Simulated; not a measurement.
**The (211) face of bcc K (8-atom slab): surface electronic structure**

How far below the vacuum do the levels of the (211) face of bcc K (8-atom slab) lie, and where along the normal do they sit?

Program: an electronic-structure code. Level of theory: DFT, PBEsol, plane-wave PAW, default files, scalar-relativistic. Results are calculated unless marked as measured.

**1. Set-up**

The cell holds 8 atoms: 8 K. Its edges and angles: a = 8.665 Å, b = 11.683 Å, c = 27.932 Å, α = 90.0°, β = 90.0°, γ = 160.7°. It derives from K. How the cell was made: stoichiometric; both faces alike. Regions: L1, 1 atom (1 K); L2, 1 atom (1 K); L3, 1 atom (1 K); mid, 2 atoms (2 K); rest, 3 atoms (3 K). Vacuum lies along c.

**2. Relaxation**

The cut or typed positions aren't at rest, and spectra shift with geometry, so the relaxation comes first. 2 atoms are held to stand for the bulk.

Input file input.yaml:

```yaml
crystal:
  lattice:
    - [8.6646822648, 0.0, 0.0]
    - [-11.0277774279, 3.8589182422, 0.0]
    - [0.0, 0.0, 27.9316812237]
  atoms:
    - { symbol: K, position: [0.083333333, 0.083333333, 0.767289339] }
    - { symbol: K, position: [0.75, 0.25, 0.690920956] }
    - { symbol: K, position: [0.416666667, 0.416666667, 0.614552574] }
    - { symbol: K, position: [0.083333333, 0.583333333, 0.538184191] }
    - { symbol: K, position: [0.75, 0.75, 0.461815809] }
    - { symbol: K, position: [0.416666667, 0.916666667, 0.385447426] }
    - { symbol: K, position: [0.083333333, 0.083333333, 0.309079044] }
    - { symbol: K, position: [0.75, 0.25, 0.232710661] }
kpoints:
  mp_grid: { grid: [10, 10, 1] }
scf:
  occupations: { method: fermi_dirac, width: 0.05 }
  n_extra_bands: 8
hamiltonian:
  xc: pbesol
  pseudopotentials: { kind: paw }
output:
  forces: true
  write_potential: true
  volumetric_format: []
relax:
  f_tol: 0.03
  max_steps: 45
  constraints: [{ sites: [3, 4] }]
```

On the command line:

```sh
dft run input.yaml --threads 4 --pin off --max-ram 10240MiB --backend cpu --events-out ev --progress --plain --runs-dir out
```

Numbers of over 12 decimals in the logs are rounded to 6 here.

The program printed:

```text
basis.fft_grid_basis auto: the FFT boxes are laid along the combinations [[1, 1, 0], [-2, -1, 0], [0, 0, 1]] of the cell's own vectors, 4.525, 7.389 and 27.932 Å long. The dense box has 32×50×192 points. Along the cell's own vectors, as sized, it would have 60×80×192, 3.00 times as many. basis.fft_grid_basis: typed keeps the cell's own vectors: state it where this run's energies or levels are differenced outside the  [...]
scf.n_extra_bands = 8 over 36 filled bands (N_el = 72.0): the run solves 44 bands
Engine: dft, x86_64-unknown-linux-gnu
Pseudopotentials: kind: paw
Pseudopotential: K, paw, valence charge 9, recommended cutoff 420 eV (normal), K.paw
Functional definition: PBEsol
  exchange = pbesol_x
  correlation = pbesol_c
Crystal: 8 atoms, lattice volume = 933.932 Å³
Basis set: ecut = 420 eV, 18359 PW (Γ), FFT grids on a1+a2, −2a1−a2, a3, exchange–correlation on 64×100×384 points (8 copies of the dense FFT grid, shifted against one another)
Bands: 44, of which v1, the nominal top of the filled ones, is band 36 counted from 1 (35 counted from 0)
Symmetry: 4 space group operations
Space group: P21/m (ITA 11), of the structure as read, at distance tolerance 9.8e-5 Å
k-points: 36 of 100
Non-local potential: K, projectors of the file, l = 0: 3, l = 1: 2, l = 2: 2
PAW form: soft (Blöchl's): semilocal exchange-correlation on the pseudo side does not see the compensation charge
PAW frozen core: K, regenerated for the run's functional, and the local potential with it (the file was generated under x = pbe(κ = 0.804, μ = 0.219515), c = pbe(β = 0.066725))
PAW one-centre angular grid: K, 110 points (default); XC on 64 Gauss nodes
Initial density: superposition of atomic densities (neutral atoms: chi_scale 0, normalization atom), corrected by the library's trained network
Initial wavefunctions: pseudopotential atomic-orbital guess
Functional: x = pbesol(κ = 0.804, μ = 0.123457), c = pbesol(β = 0.046)
SCF iter   1: F=—  HF=-12127.655014 eV  |F-HF|=—  |Δ(HF+E_count)|=         —  Δρ=9.88e-4  dr2=3.90e-2  ethr=1.77e-3  ⟨swp⟩=14.6  Hψ=8496  notcnv=0
preconditioner: auto → LDOS  [metal: Δε(μ)=0.008 eV  Ē_g=1.721 eV  σ=0.050 eV  W_gap=0.04  n_scr=96 (ndim 8)  ℏωp=3.4 eV  f_vac=0.347  D(μ)=7.25/eV (n_scr^D=24)  β→1.0]
SCF iter   2: F=—  HF=-12127.656799 eV  |F-HF|=—  |Δ(HF+E_count)|=   1.79e-3  Δρ=4.65e-4  dr2=3.07e-3  ethr=5.41e-5  ⟨swp⟩=3.7  Hψ=3572  notcnv=0
SCF iter   3: F=—  HF=-12127.656441 eV  |F-HF|=—  |Δ(HF+E_count)|=   3.58e-4  Δρ=2.72e-4  dr2=9.98e-4  ethr=4.26e-6  ⟨swp⟩=2.0  Hψ=2885  notcnv=0
SCF iter   4: F=—  HF=-12127.656215 eV  |F-HF|=—  |Δ(HF+E_count)|=   2.27e-4  Δρ=4.65e-5  dr2=3.65e-5  ethr=1.39e-6  ⟨swp⟩=2.0  Hψ=2603  notcnv=0
iter 5 did not close the SCF: its close was put off for the readings that it lacked (scf_convergence_deferred on its scf_iter line)
SCF iter   5: F=-12127.656215 eV  HF=-12127.656214 eV  |F-HF|=4.45e-7  |Δ(HF+E_count)|=   4.99e-7  Δρ=1.61e-5  dr2=6.86e-6  ethr=5.08e-8  ⟨swp⟩=2.1  Hψ=2673  notcnv=0
SCF iter   6: F=-12127.656215 eV  HF=-12127.656216 eV  |F-HF|=2.59e-7  |Δ(HF+E_count)|=   1.57e-6  Δρ=3.52e-6  dr2=8.80e-7  ethr=9.53e-9  ⟨swp⟩=10.9  Hψ=13007  notcnv=0
SCF 1 converged in 6 iterations: F = -12127.656215 eV  dr2 = 8.80e-7
  greatest PAW one-centre occupation: 0.987 electrons in one spin orbital (limit 2), on the K atom at site 7 (counted from 0), in its partial waves of l = 0
relax step   1: F+E_penalty+E_count = -12127.65621549 eV  Δ(F+E_penalty+E_count) = +0.000e0 eV  max|allowed force component| = 3.901e-2 eV/Å  Δτ_max = 0.0000 Å  (6 SCF iters, dr2 threshold 2.25e-5 eV, accepted)
Initial density: handed on by an earlier stage of this run
Initial wavefunctions: those handed on with the density
iter 1 solved again at ethr=6.82e-7 eV; its pass at ethr=3.10e-3 eV (dr2=4.91e-4 eV) is discarded
SCF iter   1: F=—  HF=-12127.658774 eV  |F-HF|=—  |Δ(HF+E_count)|=         —  Δρ=7.76e-5  dr2=2.71e-4  ethr=6.82e-7  ⟨swp⟩=2.9  Hψ=4523  notcnv=0
preconditioner: auto → LDOS  [metal: Δε(μ)=0.019 eV  Ē_g=1.733 eV  σ=0.050 eV  W_gap=0.10  n_scr=96 (ndim 8)  ℏωp=3.4 eV  f_vac=0.348  D(μ)=7.11/eV (n_scr^D=24)  β→1.0]
SCF iter   2: F=—  HF=-12127.658792 eV  |F-HF|=—  |Δ(HF+E_count)|=   1.82e-5  Δρ=4.70e-5  dr2=2.88e-5  ethr=3.76e-7  ⟨swp⟩=2.0  Hψ=2257  notcnv=0
SCF iter   3: F=—  HF=-12127.658809 eV  |F-HF|=—  |Δ(HF+E_count)|=   1.70e-5  Δρ=3.50e-5  dr2=1.11e-5  ethr=3.99e-8  ⟨swp⟩=2.0  Hψ=2901  notcnv=0
SCF iter   4: F=—  HF=-12127.658805 eV  |F-HF|=—  |Δ(HF+E_count)|=   3.90e-6  Δρ=3.34e-6  dr2=3.16e-7  ethr=1.54e-8  ⟨swp⟩=2.1  Hψ=2603  notcnv=0
SCF iter   5: F=-12127.658805 eV  HF=-12127.658805 eV  |F-HF|=1.43e-8  |Δ(HF+E_count)|=   1.55e-7  Δρ=1.54e-6  dr2=4.25e-8  ethr=1.39e-10  ⟨swp⟩=11.3  Hψ=10174  notcnv=0
SCF 2 converged in 5 iterations: F = -12127.658805 eV  dr2 = 4.25e-8
relax step   2: F+E_penalty+E_count = -12127.65880510 eV  Δ(F+E_penalty+E_count) = -2.590e-3 eV  max|allowed force component| = 3.578e-2 eV/Å  Δτ_max = 0.0250 Å  (5 SCF iters, accepted)
SCF iter   1: F=—  HF=-12127.676228 eV  |F-HF|=—  |Δ(HF+E_count)|=         —  Δρ=6.43e-4  dr2=7.58e-3  ethr=2.97e-4  ⟨swp⟩=7.5  Hψ=5476  notcnv=0
preconditioner: auto → LDOS  [metal: Δε(μ)=0.017 eV  Ē_g=1.746 eV  σ=0.050 eV  W_gap=0.09  n_scr=96 (ndim 8)  ℏωp=3.4 eV  f_vac=0.355  D(μ)=6.81/eV (n_scr^D=24)  β→1.0]
SCF iter   2: F=—  HF=-12127.676880 eV  |F-HF|=—  |Δ(HF+E_count)|=   6.52e-4  Δρ=4.70e-4  dr2=1.96e-3  ethr=1.05e-5  ⟨swp⟩=2.0  Hψ=2972  notcnv=0
SCF iter   3: F=—  HF=-12127.676537 eV  |F-HF|=—  |Δ(HF+E_count)|=   3.43e-4  Δρ=1.49e-4  dr2=3.11e-4  ethr=2.72e-6  ⟨swp⟩=2.0  Hψ=2850  notcnv=0
SCF iter   4: F=—  HF=-12127.676520 eV  |F-HF|=—  |Δ(HF+E_count)|=   1.75e-5  Δρ=3.45e-5  dr2=3.33e-5  ethr=4.32e-7  ⟨swp⟩=2.0  Hψ=2562  notcnv=0
SCF iter   5: F=—  HF=-12127.676552 eV  |F-HF|=—  |Δ(HF+E_count)|=   3.27e-5  Δρ=1.05e-5  dr2=1.98e-6  ethr=4.62e-8  ⟨swp⟩=2.2  Hψ=2633  notcnv=0
SCF iter   6: F=—  HF=-12127.676553 eV  |F-HF|=—  |Δ(HF+E_count)|=   2.88e-7  Δρ=5.14e-6  dr2=3.24e-7  ethr=2.76e-9  ⟨swp⟩=2.2  Hψ=2916  notcnv=0
SCF iter   7: F=-12127.676553 eV  HF=-12127.676553 eV  |F-HF|=1.43e-8  |Δ(HF+E_count)|=   3.88e-8  Δρ=1.28e-6  dr2=3.50e-8  ethr=1.39e-10  ⟨swp⟩=10.7  Hψ=10122  notcnv=0
SCF 3 converged in 7 iterations: F = -12127.676553 eV  dr2 = 3.50e-8
relax step   3: F+E_penalty+E_count = -12127.67655269 eV  Δ(F+E_penalty+E_count) = -1.775e-2 eV  max|allowed force component| = 1.055e-2 eV/Å  Δτ_max = 0.1944 Å  (7 SCF iters, accepted)
[...]
relax step   4: F+E_penalty+E_count = -12127.67871956 eV  Δ(F+E_penalty+E_count) = -2.167e-3 eV  max|allowed force component| = 1.824e-2 eV/Å  Δτ_max = 0.1676 Å  (7 SCF iters, accepted)
SCF iter   1: F=—  HF=-12127.680457 eV  |F-HF|=—  |Δ(HF+E_count)|=         —  Δρ=2.41e-4  dr2=4.45e-3  ethr=4.58e-5  ⟨swp⟩=5.4  Hψ=4758  notcnv=0
preconditioner: auto → LDOS  [metal: Δε(μ)=0.018 eV  Ē_g=1.752 eV  σ=0.050 eV  W_gap=0.09  n_scr=96 (ndim 8)  ℏωp=3.4 eV  f_vac=0.362  D(μ)=6.70/eV (n_scr^D=24)  β→1.0]
SCF iter   2: F=—  HF=-12127.680297 eV  |F-HF|=—  |Δ(HF+E_count)|=   1.60e-4  Δρ=1.67e-4  dr2=4.78e-4  ethr=6.17e-6  ⟨swp⟩=2.0  Hψ=2088  notcnv=0
SCF iter   3: F=—  HF=-12127.680299 eV  |F-HF|=—  |Δ(HF+E_count)|=   2.56e-6  Δρ=1.30e-4  dr2=1.51e-4  ethr=6.63e-7  ⟨swp⟩=2.0  Hψ=2885  notcnv=0
SCF iter   4: F=—  HF=-12127.680241 eV  |F-HF|=—  |Δ(HF+E_count)|=   5.83e-5  Δρ=1.12e-5  dr2=3.99e-6  ethr=2.09e-7  ⟨swp⟩=2.1  Hψ=2455  notcnv=0
SCF iter   5: F=—  HF=-12127.680254 eV  |F-HF|=—  |Δ(HF+E_count)|=   1.33e-5  Δρ=3.95e-6  dr2=2.47e-7  ethr=5.54e-9  ⟨swp⟩=2.2  Hψ=1814  notcnv=0
SCF iter   6: F=-12127.680254 eV  HF=-12127.680254 eV  |F-HF|=5.60e-9  |Δ(HF+E_count)|=   1.40e-8  Δρ=1.09e-6  dr2=2.16e-8  ethr=1.39e-10  ⟨swp⟩=10.8  Hψ=10072  notcnv=0
SCF 5 converged in 6 iterations: F = -12127.680254 eV  dr2 = 2.16e-8
relax step   5: F+E_penalty+E_count = -12127.68025447 eV  Δ(F+E_penalty+E_count) = -1.535e-3 eV  max|allowed force component| = 5.659e-3 eV/Å  Δτ_max = 0.0649 Å  (6 SCF iters, accepted)
NSCF: frozen V_eff on 36 k-points
the band table was solved once a step of the walk had ended and its energy, with any forces and stress, was formed, with the checks that follow a solve (8328 applications of the Hamiltonian). They found nothing against the state; the energy, forces and stress were not computed again (output.eigenvalues in the input reference)
WARN: The output density's exchange-correlation potential varies sharply where the density is thin. Do not read a vacuum level from v_tot or v_xc, or from such a field of the output density. On a cell that repeats whose density bears no net charge and no dipole along the vacuum's axis use v_es (v_loc + v_h of the components); under efield.dipole_correction with no amplitude use v_es + v_field, which holds any externa [...]
SCF converged after 6 iterations
Free energy (F): -12127.680254 eV
Harris-Foulkes:  -12127.680254 eV  (|F-HF|=5.60e-9)
Internal energy: -12127.625126 eV  (E = F + TS)
E sigma→0 (E₀):  -12127.652690 eV
Entropy (-TS):   -0.055128 eV (-6.891 meV/atom)
Fermi energy:    0.310318 eV
--- Per-component energies (eV) ---
  E_band       = -1247.177681
  E_kinetic    = 2015.080014
  E_local      = -16801.675931  (includes V_loc(G=0)·N_el)
  E_nonlocal   = 110.772962
  E_hartree    = 7478.325144
  E_xc         = -1055.222439
  E_vxc        = -1292.626903  (∫ρ·V_xc dr)
  E_paw        = -6094.536607  (= ΣΔE_a)
  E_vpaw       = -235.382679  (= ΣTr[D̂ρ^β])
  E_aug_tail   = -0.000026  (compensation charges beyond the density's cutoff)
  E_ewald      = 2218.768676
  E_core_change = 0.863081  (= ΣΔE_core)
  E_smearing   = -0.055128  (= −TS)
  E_closure    = 0.000000  (closes the sum)
  Σ components = -12127.680254   (vs F -12127.680254, Δ=0.00e0)
--- Forces (eV/Å), atoms counted from 1 ---
  atom   1  K      0.00197874    -0.00323126     0.00234041
  atom   2  K     -0.00004142     0.00006763     0.00152401
  atom   3  K     -0.00133038     0.00217250    -0.00565865
  atom   4  K      0.00636067    -0.01038693     0.03249621
  atom   5  K     -0.00636067     0.01038693    -0.03249621
  atom   6  K      0.00133038    -0.00217250     0.00565865
  atom   7  K      0.00004142    -0.00006763    -0.00152401
  atom   8  K     -0.00197874     0.00323126    -0.00234041
  max |Σ_I F_I| component: 8.67e-19 eV/Å
--- Band table (eV; the first three rows and the last of 36) ---
  k-point 0: bands = [... 32 lower, -1.8233, -1.5128, -1.0037, -0.3238, 0.3998, 0.8310, 1.0307, 1.1014, ... 4 higher]
  k-point 1: bands = [... 32 lower, -1.7070, -1.3989, -0.8936, -0.2211, 0.4857, 0.5374, 0.8156, 1.1750, ... 4 higher]
  k-point 2: bands = [... 32 lower, -1.3655, -1.0645, -0.5705, 0.0782, 0.3247, 0.5715, 0.7817, 1.0186, ... 4 higher]
  k-point 35: bands = [... 32 lower, -1.0594, -1.0594, -0.7652, -0.7652, -0.2830, -0.2830, 0.3398, 0.3398, ... 4 higher]
--- Relaxed structure (5 steps of the walk, 5 accepted, 0 SCFs on fresh bases) ---
  F+E_penalty+E_count = -12127.68025447 eV   max|allowed force component| = 5.659e-3 eV/Å
  atoms:
    - { symbol: K, position: [0.125062, 0.125062, 0.757505] }
    - { symbol: K, position: [0.693885, 0.193885, 0.691316] }
    - { symbol: K, position: [0.440279, 0.440279, 0.610744] }
    - { symbol: K, position: [0.083333, 0.583333, 0.538184191] }
    - { symbol: K, position: [0.750000, 0.750000, 0.461816] }
    - { symbol: K, position: [0.393054, 0.893054, 0.389256] }
    - { symbol: K, position: [0.139448, 0.139448, 0.308684] }
    - { symbol: K, position: [0.708271, 0.208271, 0.242495] }
```

Wall time 69 s (4 threads of Intel Xeon Platinum 8488C (Sapphire Rapids), shared host); peak memory 2 GiB; 4.4 min of CPU time.

Relaxation path:

| step | energy less that of the first step (eV) | largest force component (eV/Å) |
| --- | --- | --- |
| 1 | 0.0000 | 0.0390 |
| 2 | -0.0026 | 0.0358 |
| 3 | -0.0203 | 0.0106 |
| 4 | -0.0225 | 0.0182 |
| 5 | -0.0240 | 0.0057 |

The run keeps the 4 symmetry operations that it works with, so distortions that break them were not tested.

The atoms that moved most (Å):

| atom | dx | dy | dz | length |
| --- | --- | --- | --- | --- |
| K1 | -0.099 | 0.161 | -0.273 | 0.332 |
| K8 | 0.099 | -0.161 | 0.273 | 0.332 |
| K7 | -0.133 | 0.217 | -0.011 | 0.254 |
| K2 | 0.133 | -0.217 | 0.011 | 0.254 |
| K6 | 0.056 | -0.091 | 0.106 | 0.151 |
| K3 | -0.056 | 0.091 | -0.106 | 0.151 |

Numbers from this step:

| Item | Value |
| --- | --- |
| free energy | -12127.6803 eV |
| energy at zero smearing | -12127.6527 eV |
| smearing term TS | 0.05513 eV |
| Fermi energy | 0.3103 eV |
| symmetry operations | 4 |
| work function, upper face | 2.25 eV |
| work function, lower face | 2.25 eV |

The relaxation ends 3.0 meV an atom lower, with a largest force component of 0.0057 eV/Å on the free atoms.

**3. Bands by layer**

This is the main run. States are solved along the surface zone's path and weighed by where they lie along the normal, since photoemission sees the top layers.

Input file input.yaml:

```yaml
crystal:
  lattice:
    - [8.6646822648, 0.0, 0.0]
    - [-11.0277774279, 3.8589182422, 0.0]
    - [0.0, 0.0, 27.9316812237]
  atoms:
    - { symbol: K, position: [0.1250621733, 0.1250621733, 0.7575052815] }
    - { symbol: K, position: [0.6938853506, 0.1938853506, 0.6913159834] }
    - { symbol: K, position: [0.4402789526, 0.4402789526, 0.6107442022] }
    - { symbol: K, position: [0.0833333332, 0.5833333332, 0.538184191] }
    - { symbol: K, position: [0.7500000002, 0.7500000002, 0.461815809] }
    - { symbol: K, position: [0.3930543808, 0.8930543808, 0.3892557978] }
    - { symbol: K, position: [0.1394479827, 0.1394479827, 0.3086840166] }
    - { symbol: K, position: [0.70827116, 0.20827116, 0.2424947185] }
kpoints:
  mp_grid: { grid: [14, 14, 1] }
scf:
  occupations: { method: fermi_dirac, width: 0.05 }
  n_extra_bands: 30
hamiltonian:
  xc: pbesol
  pseudopotentials: { kind: paw }
output:
  forces: true
  write_potential: true
  volumetric_format: []
  efg: { contact_densities: true }
  dos:
    projected: true
    de: 0.05
    e_range: [-30, 12]
    method: { smearing: { sigma: 0.15, scheme: gaussian } }
  eigenstates:
    kpoints:
      - [0.5, 0.0, 0.0]
      - [0.45833333, 0.0, 0.0]
      - [0.41666667, 0.0, 0.0]
      - [0.375, 0.0, 0.0]
      - [0.33333333, 0.0, 0.0]
      - [0.29166667, 0.0, 0.0]
      # [... 40 more points ...]
      - [0.25, -0.25, 0.0]
      - [0.375, -0.375, 0.0]
    e_range: [-8.0, 4.0]
    unfold:
      supercell_matrix: [[1, 0, 0], [0, 1, 0], [0, 0, 1]]
      layers:
        axis: 3
        edges: [0.099288, 0.34897, 0.393524, 0.606476, 0.65103, 0.900711]
```

The program printed:

```text
[...]
Crystal: 8 atoms, lattice volume = 933.932 Å³
Basis set: ecut = 420 eV, 18359 PW (Γ), FFT grids on a1+a2, −2a1−a2, a3, exchange–correlation on 64×100×384 points (8 copies of the dense FFT grid, shifted against one another)
Bands: 66, of which v1, the nominal top of the filled ones, is band 36 counted from 1 (35 counted from 0)
Symmetry: 4 space group operations
[...]
k-points: 64 of 196
[...]
SCF iter   1: F=—  HF=-12127.682747 eV  |F-HF|=—  |Δ(HF+E_count)|=         —  Δρ=9.44e-4  dr2=2.72e-2  ethr=1.77e-3  ⟨swp⟩=10.1  Hψ=25675  notcnv=0  defer=554
[...]
SCF iter   7: F=-12127.685205 eV  HF=-12127.685205 eV  |F-HF|=3.54e-9  |Δ(HF+E_count)|=   1.00e-7  Δρ=1.27e-6  dr2=3.10e-8  ethr=1.39e-10  ⟨swp⟩=24.6  Hψ=34738  notcnv=0
SCF 1 converged in 7 iterations: F = -12127.685205 eV  dr2 = 3.10e-8
[...]
NSCF: frozen V_eff on 48 k-points
[...]
SCF converged after 7 iterations
Free energy (F): -12127.685205 eV
[...]
Internal energy: -12127.631809 eV  (E = F + TS)
E sigma→0 (E₀):  -12127.658507 eV
Entropy (-TS):   -0.053396 eV (-6.675 meV/atom)
Fermi energy:    0.307328 eV
[...]
--- Forces (eV/Å), atoms counted from 1 ---
  atom   1  K      0.00198446    -0.00324061     0.00241971
  atom   2  K     -0.00002666     0.00004353     0.00079957
  atom   3  K     -0.00136176     0.00222375    -0.00392316
  atom   4  K      0.00632973    -0.01033641     0.03520271
  atom   5  K     -0.00632973     0.01033641    -0.03520271
  atom   6  K      0.00136176    -0.00222375     0.00392316
  atom   7  K      0.00002666    -0.00004353    -0.00079957
  atom   8  K     -0.00198446     0.00324061    -0.00241971
  max |Σ_I F_I| component: 2.60e-18 eV/Å
--- PAW observables at the nuclei: V_zz in 10²¹ V/m², potentials from the cell's mean, atoms counted from 1 ---
  atom   1  K  V_zz =    +0.600178   η = 0.7856   by run symmetry: allowed
            electrostatic potential = -2056.299235 V   contact ρ = 34670.162680 e/Å³
  atom   2  K  V_zz =    +0.313545   η = 0.6762   by run symmetry: allowed
            electrostatic potential = -2056.567953 V   contact ρ = 34669.636765 e/Å³
  atom   3  K  V_zz =    +0.071569   η = 0.7470   by run symmetry: allowed
            electrostatic potential = -2056.643244 V   contact ρ = 34669.551081 e/Å³
  atom   4  K  V_zz =    -0.021212   η = 0.7996   by run symmetry: allowed
            electrostatic potential = -2056.654856 V   contact ρ = 34669.525645 e/Å³
  atom   5  K  V_zz =    -0.021212   η = 0.7996   by run symmetry: allowed
            electrostatic potential = -2056.654856 V   contact ρ = 34669.525645 e/Å³
  atom   6  K  V_zz =    +0.071569   η = 0.7470   by run symmetry: allowed
            electrostatic potential = -2056.643244 V   contact ρ = 34669.551081 e/Å³
  atom   7  K  V_zz =    +0.313545   η = 0.6762   by run symmetry: allowed
            electrostatic potential = -2056.567953 V   contact ρ = 34669.636765 e/Å³
  atom   8  K  V_zz =    +0.600178   η = 0.7856   by run symmetry: allowed
            electrostatic potential = -2056.299235 V   contact ρ = 34670.162680 e/Å³
--- Band table (eV; the first three rows and the last of 64) ---
  k-point 0: bands = [... 32 lower, -1.8248, -1.5122, -1.0049, -0.3240, 0.3996, 0.8293, 1.0290, 1.1012, ... 26 higher]
  k-point 1: bands = [... 32 lower, -1.7654, -1.4539, -0.9486, -0.2715, 0.4441, 0.6253, 0.9045, 1.1407, ... 26 higher]
  k-point 2: bands = [... 32 lower, -1.5888, -1.2810, -0.7815, -0.1157, 0.4236, 0.5642, 0.7182, 1.1123, ... 26 higher]
  k-point 63: bands = [... 32 lower, -1.0610, -1.0610, -0.7645, -0.7645, -0.2841, -0.2841, 0.3394, 0.3394, ... 26 higher]
```

The job ended after 76 s (4 threads; peak memory 3.6 GiB; 4.9 min of CPU time).

Numbers from this step:

```yaml
free_energy: -12127.6852 eV
energy_at_zero_smearing: -12127.6585 eV
smearing_term_ts: 0.05340 eV
fermi_energy: 0.3073 eV
zero_of_energy: Fermi level
share_of_occupied_states_in_no_projected_shell: 0.0048 of the occupied states in the window
dos_at_the_fermi_level: 6.346 states/eV/cell
work_function_upper_face: 2.254 eV
work_function_lower_face: 2.254 eV
```

[end of part 1 of 3]

[Logs are printed without paths, hosts, clocks, repeated set-up lines and the standing remarks that a program may print on its own settings, such as how far it seeks lower states.]

[Hosts, paths, dates, database ids (printed as entryN), source tags and the programs' standing remarks are cut or masked in the printed files.]

[Maps of the electrostatic potential energy from the program leave out the sawtooth potential of an applied field or a dipole correction, so their vacuum need not be flat; work functions include it.]
